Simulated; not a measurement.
# Monolayer GeSe, strain +4 %: surface electronic structure, part 3 of 3

Wanted: the bands by layer, the work function or ionisation potential, and valence spectra of monolayer GeSe, strain +4 %.

DFT, PBEsol, plane-wave PAW, scalar-relativistic; PAW set soft_1.

So far, gap on the k-mesh (eV): step 2 (relaxing the atoms) 1.54.

## 3. Layer-resolved bands, DOS and potential (continued)

The intensity has structure finer than the step of the table below, so its rows give means over 1 eV, whole bins alone (the curve runs from -26.1 to 1.44 eV). Peaks (eV: height): Ge K-beta valence -2.8: 100.0; Ge K-beta valence, E along x -2.9: 106; Ge K-beta valence, E along y -2.7: 96.2; Ge K-beta valence, E along z -1.0: 111; Ge L3-N1 -7.6: 99.8, -0.7: 37.3.

Shapes are the site's partial DOS without matrix elements, which overweights lines from ligand s bands. The intensity by emission energy less the core level's binding energy, zero at the valence-band maximum; means over each step; 7 of 10 lines; values in % of the unpolarised maximum:

| emission energy less the core level's binding energy (eV) | Ge K-beta valence | Ge K-beta valence, E along x | Ge K-beta valence, E along y | Ge K-beta valence, E along z | Ge L3-N1 | Se K-beta valence | Se K-beta valence, E along x |
| --- | --- | --- | --- | --- | --- | --- | --- |
| -25 | 0.693 | 0.686 | 0.679 | 0.714 | 0.307 | 0.696 | 0.686 |
| -24 | 0.784 | 0.778 | 0.767 | 0.808 | 0.350 | 0.771 | 0.759 |
| -23 | 0.888 | 0.881 | 0.867 | 0.914 | 0.402 | 0.813 | 0.802 |
| -22 | 1.02 | 1.01 | 0.994 | 1.05 | 0.468 | 0.860 | 0.849 |
| -21 | 1.19 | 1.19 | 1.16 | 1.23 | 0.553 | 0.933 | 0.922 |
| -20 | 1.43 | 1.42 | 1.39 | 1.47 | 0.668 | 1.04 | 1.03 |
| -19 | 1.76 | 1.76 | 1.71 | 1.82 | 0.828 | 1.17 | 1.16 |
| -18 | 2.25 | 2.26 | 2.18 | 2.33 | 1.07 | 1.35 | 1.34 |
| -17 | 3.05 | 3.05 | 2.93 | 3.16 | 1.45 | 1.58 | 1.57 |
| -16 | 4.44 | 4.44 | 4.25 | 4.63 | 2.17 | 1.90 | 1.88 |
| -15 | 7.18 | 7.16 | 6.85 | 7.52 | 3.88 | 2.36 | 2.32 |
| -14 | 12.4 | 12.5 | 11.8 | 12.9 | 8.34 | 3.01 | 2.96 |
| -13 | 18.2 | 18.9 | 17.1 | 18.7 | 12.6 | 3.78 | 3.74 |
| -12 | 17.1 | 18.2 | 15.6 | 17.5 | 9.76 | 4.58 | 4.60 |
| -11 | 11.5 | 12.2 | 10.7 | 11.7 | 7.65 | 5.84 | 5.98 |
| -10 | 8.71 | 9.10 | 8.40 | 8.65 | 10.8 | 8.29 | 8.64 |
| -9 | 8.75 | 9.05 | 8.81 | 8.40 | 25.3 | 13.2 | 13.9 |
| -8 | 11.0 | 11.4 | 11.4 | 10.3 | 75.5 | 20.7 | 21.8 |
| -7 | 14.4 | 15.0 | 15.0 | 13.1 | 79.9 | 25.2 | 26.0 |
| -6 | 20.4 | 22.0 | 21.5 | 17.7 | 38.3 | 27.7 | 28.2 |
| -5 | 36.9 | 41.6 | 39.2 | 29.9 | 16.7 | 38.6 | 40.0 |
| -4 | 70.2 | 78.5 | 72.0 | 60.3 | 12.7 | 64.1 | 65.9 |
| -3 | 96.9 | 103 | 93.9 | 93.8 | 13.0 | 91.2 | 89.1 |
| -2 | 94.7 | 90.5 | 93.6 | 100 | 13.8 | 98.6 | 94.1 |
| -1 | 84.6 | 57.6 | 87.7 | 109 | 31.1 | 86.3 | 80.5 |
| 0 | 55.0 | 30.5 | 57.0 | 77.5 | 21.3 | 58.2 | 50.6 |

Sums over each group's atoms; left-over states aren't shared out by site. Site centres, by row:

| group | element | shell | occupied states | centre of occupied part (eV) | centre up to the window's top (eV) |
| --- | --- | --- | --- | --- | --- |
| layer 1 | Ge | 4s | 1.872 | -6.512 | -6.028 |
| layer 1 | Ge | 4p | 1.964 | -3.678 | 0.764 |
| layer 1 | Ge | 3d | 9.998 | -24.14 | -24.14 |
| layer 1 | Se | 4s | 1.799 | -11.73 | -10.44 |
| layer 1 | Se | 4p | 4.287 | -2.782 | -1.284 |
| layer 2 | Se | 4s | 1.799 | -11.73 | -10.44 |
| layer 2 | Se | 4p | 4.287 | -2.782 | -1.284 |
| layer 2 | Ge | 4s | 1.872 | -6.512 | -6.028 |
| layer 2 | Ge | 4p | 1.964 | -3.678 | 0.764 |
| layer 2 | Ge | 3d | 9.998 | -24.14 | -24.14 |

Broadened DOS, unweighted empty DOS against E, zero at the valence-band maximum; read off at these points:

| E (eV) | broadened DOS, unweighted empty DOS (states/eV/cell) |
| --- | --- |
| -0.96 | 0 |
| -0.66 | 0 |
| -0.46 | 0 |
| -0.16 | 0 |
| 0.04 | 0 |
| 0.34 | 0 |
| 0.54 | 1.7e-5 |
| 0.84 | 0.00219 |
| 1.14 | 0.0589 |
| 1.34 | 0.243 |
| 1.64 | 0.947 |
| 1.84 | 1.84 |
| 2.14 | 3.50 |
| 2.24 | 3.77 |
| 2.34 | 3.75 |
| 2.64 | 2.96 |
| 2.94 | 3.25 |
| 3.14 | 3.66 |
| 3.44 | 4.03 |
| 3.54 | 4.04 |
| 3.64 | 3.92 |
| 3.94 | 2.99 |
| 4.14 | 2.53 |
| 4.44 | 3.09 |

The spectra weight each projected shell by its atomic cross section (Dirac–Hartree–Slater) and angular factor, for unpolarised light with the analyser at 90° from the beam. Broadening, on top of any smearing of the DOS itself: a Gaussian of 0.3 eV and a Lorentzian of 0.2 eV plus 0.08 times the binding energy (full widths), Fermi edge at 77 K. Each atom is damped by exp[−depth/(λ cos θ)], θ = 45° from the normal, λ from the universal curve. Curves are cut 10 eV under the photon energy, above any shell that the free atom's threshold puts out of reach, or at the lower edge of the window: 11.2 eV at 21.2 eV, 26.1 eV at 40.8 eV, 26.1 eV at 1486.7 eV and 26.1 eV at 5414.7 eV. Dipole terms alone, which is rough above 3 keV; no background, satellites or final-state effects.

Share of each shell in the spectrum's area (%), by photon energy:

| shell | 21.2 eV | 40.8 eV | 1486.7 eV | 5414.7 eV |
| --- | --- | --- | --- | --- |
| Ge 4s | 0.0 | 6.6 | 6.3 | 21.5 |
| Ge 4p | 12.8 | 4.8 | 3.0 | 4.3 |
| Ge 3d | 0.0 | 57.8 | 69.2 | 23.6 |
| Se 4s | 0.0 | 5.9 | 8.8 | 30.9 |
| Se 4p | 87.2 | 24.9 | 12.6 | 19.7 |

Cross sections used, in Mb an electron:

| shell | 21.2 eV | 40.8 eV | 1486.7 eV | 5414.7 eV |
| --- | --- | --- | --- | --- |
| Ge 4s | 0.0022 | 0.078 | 7.4e-4 | 5.4e-5 |
| Ge 4p | 0.73 | 0.064 | 3.6e-4 | 1.2e-5 |
| Ge 3d | - | 0.17 | 0.0019 | 1.5e-5 |
| Se 4s | - | 0.075 | 0.0011 | 8.1e-5 |
| Se 4p | 2.0 | 0.14 | 6.9e-4 | 2.4e-5 |

Regions along c: top from 10.1 to 14.1 Å, middle from 8.3 to 9.5 Å. The top region's edge passes close to a layer, so the weights are only a guide.

States with weight above 0.08 nearest the zero at X of the zone, within the window kept, -7.2 to 3.8 eV (levels that the program groups as degenerate share a row):

| E (eV) | weight, total | weight, top | weight, middle |
| --- | --- | --- | --- |
| -2.75 | 2.00 | 0.47 | 0.53 |
| -1.97 | 2.00 | 0.49 | 0.42 |
| -0.84 | 2.00 | 0.56 | 0.38 |
| 1.79 | 2.00 | 0.54 | 0.28 |
| 2.48 | 2.00 | 0.53 | 0.27 |
| 3.69 | 2.00 | 0.62 | 0.26 |

States with weight above 0.08 nearest the zero at Γ of the zone, within the window kept, -7.2 to 3.8 eV (levels that the program groups as degenerate share a row):

| E (eV) | weight, total | weight, top | weight, middle |
| --- | --- | --- | --- |
| -5.50 | 1.00 | 0.28 | 0.17 |
| -3.65 | 1.00 | 0.31 | 0.24 |
| -3.04 | 1.00 | 0.21 | 0.24 |
| -2.81 | 1.00 | 0.20 | 0.20 |
| -1.38 | 1.00 | 0.27 | 0.08 |
| -1.21 | 1.00 | 0.30 | 0.08 |
| -0.15 | 1.00 | 0.33 | 0.21 |
| 1.99 | 1.00 | 0.33 | 0.16 |
| 2.58 | 1.00 | 0.21 | 0.23 |
| 3.09 | 1.00 | 0.24 | 0.16 |

States with weight above 0.08 nearest the zero at Y of the zone, within the window kept, -7.2 to 3.8 eV (levels that the program groups as degenerate share a row):

| E (eV) | weight, total | weight, top | weight, middle |
| --- | --- | --- | --- |
| -2.26 | 2.00 | 0.61 | 0.54 |
| -1.82 | 2.00 | 0.45 | 0.32 |
| -0.41 | 2.00 | 0.44 | 0.45 |
| 1.83 | 2.00 | 0.58 | 0.19 |
| 3.09 | 2.00 | 0.51 | 0.28 |
| 3.56 | 2.00 | 0.63 | 0.27 |

States with weight above 0.08 nearest the zero at S of the zone, within the window kept, -7.2 to 3.8 eV (levels that the program groups as degenerate share a row):

| E (eV) | weight, total | weight, top | weight, middle |
| --- | --- | --- | --- |
| -4.13 | 2.00 | 0.43 | 0.46 |
| -3.21 | 2.00 | 0.55 | 0.30 |
| -1.13 | 2.00 | 0.67 | 0.35 |
| 3.46 | 2.00 | 0.58 | 0.43 |

The largest force component on a free atom is 0.032 eV/Å, a little over the usual target of 0.03 eV/Å.

## 4. What came out

| Item | Value |
| --- | --- |
| ionisation potential | 5.01 eV |
| electron affinity (Kohn–Sham) | 3.63 eV |

**Reading.** The valence top of monolayer GeSe, strain +4 % lies 5.01 eV below the vacuum and the lowest empty level 3.63 eV. The gap on the path is direct at a point between Γ and Y. At 21.2 eV the valence spectrum has its highest listed peaks within 10.8 eV at 0.6 eV (Se 4p), 2.1 eV (Se 4p) and 3.0 eV (Se 4p). At 1486.7 eV the valence spectrum has its highest listed peaks within 13 eV at 0.6 eV (Se 4p), 2.1 eV (Se 4p), 3.0 eV (Se 4p), 7.5 eV (Ge 4s) and 12.5 eV (Se 4s), and the deeper Ge 3d line at 24.1 eV is higher still (without the spin–orbit splitting that a measurement shows). The shell named is the one with most of the intensity, cross sections included, not always the one with most states there. In the main run, from 1486.7 eV towards hard X-rays the Se 4s share grows by 22 points, as its cross section falls more slowly with photon energy than those of the shells it gains on. The strain counts from the parent's lattice, not from this functional's own. Where the k-mesh misses a band edge that the path finds, ionisation potential and affinity are moved to the path's edges (step: bands). Semilocal functionals put filled localised shells such as Ge 3d too near the top of the filled states. The affinity uses the Kohn–Sham gap, which is too small, so the true affinity is lower and the true ionisation potential usually higher.

Measured cost of the runs behind these results (GeSe, 4 atoms, cutoff 420 eV), all on 4 threads of Arm Neoverse V1, shared host:

| run | level | k-mesh | wall time |
| --- | --- | --- | --- |
| relaxation of atoms | PBEsol+D3(BJ) | 6×6×1 | 17 s |
| SCF, states at listed k-points and DOS | PBEsol | 8×6×1 | 23 s |

[Hosts, paths, dates, database ids (printed as entryN), source tags and the programs' standing remarks are cut or masked in the printed files.]

[Maps of the electrostatic potential energy from the program leave out the sawtooth potential of an applied field or a dipole correction, so their vacuum need not be flat; work functions include it.]
